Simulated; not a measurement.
Related calculations, starting from ZnAs2 (P2_1/c).

```xyz
24
Lattice="9.2870 0.0000 0.0000 0.0000 7.6910 0.0000 -1.7036 0.0000 7.8267" Properties=species:S:1:pos:R:3 pbc="T T T"
Zn    3.2692    0.7406    1.7274
Zn    5.1660    4.5861    2.1860
Zn    4.3142    6.9504    6.0994
Zn    2.4173    3.1049    5.6407
Zn    0.0772    5.7521    3.0970
Zn    8.3580    1.9066    0.8163
Zn    7.5062    1.9389    4.7297
Zn   -0.7746    5.7844    7.0104
As    1.4977    3.7824    3.4187
As    6.9374    7.6279    0.4946
As    6.0856    3.9086    4.4080
As    0.6459    0.0631    7.3321
As    3.1526    3.2487    1.7422
As    5.2826    7.0942    2.1711
As    4.4307    4.4423    6.0845
As    2.3008    0.5968    5.6556
As   -0.0259    1.9474    3.0673
As    8.4611    5.7929    0.8461
As    7.6093    5.7436    4.7594
As   -0.8777    1.8981    6.9807
As    1.4896    0.1000    3.4007
As    6.9456    3.9455    0.5127
As    6.0938    7.5910    4.4260
As    0.6378    3.7455    7.3141
```

The cell and positions come from the Crystallography Open Database and are kept as given unless a step says otherwise.

G0W0 on r2SCAN, 2×2×2 mesh, hard PAW files, bands and screening cutoff raised together. Program: an electronic-structure code.

```tsv
run	1000 / bands	G0W0 gap (eV)
5521 bands, 260 eV	0.1811	0.861
1664 bands, 110 eV	0.601	0.889
943 bands, 70 eV	1.06	0.867
```

**Question.** Fit the values against 1000 / bands by a straight line and predict the withheld run, 3013 bands, 170 eV (1000 / bands = 0.3319). How good is the prediction?

Least squares: the means are x = 0.6142 and y = 0.872 eV; Σ(x − x̄)(y − ȳ) = 0.002238 and Σ(x − x̄)² = 0.3869, so the slope is 0.005784.

G0W0: 0.869 +0.00578 x eV, with an r.m.s. residual of 0.012 eV. It predicts 0.870 eV; the run gave 0.878 eV, a miss of +0.008 eV, 29 % of the range of the series.

With all rows in place the slope between neighbours lies between -0.04733 and +0.114, so the series is no line and its intercept is not to be trusted.

Limits: not at the basis limit; no spin-orbit coupling; coarse k mesh.

[Paths, hosts, dates, memory and timing lines, banners, echoed tables and standing remarks are left out of the program output.]

Measured cost of this study's runs, whether or not they are used above (G0W0, r2SCAN, ZnAs2, 24 atoms, k-mesh 2×2×2, cutoff 660 eV, contour deformation), all on 1 × NVIDIA GB200 with 32 threads of Arm Neoverse V2, shared host:

| empty bands | screening cutoff | wall time |
| --- | --- | --- |
| 743 | 70 eV | 33 s |
| 1464 | 110 eV | 68 s |
| 2813 | 170 eV | 2.8 min |
| 5321 | 260 eV | 11 min |

[Logs are printed without paths, hosts, clocks, repeated set-up lines and the standing remarks that a program may print on its own settings, such as how far it seeks lower states.]

[Runs of the session that timed out or met a known fault of the program may be left out.]

[Cells called generated may have been cut or substituted from an entry of the Crystallography Open Database or the Materials Project.]

[Hosts, paths, dates, database ids (printed as entryN), source tags and the programs' standing remarks are cut or masked in the printed files.]
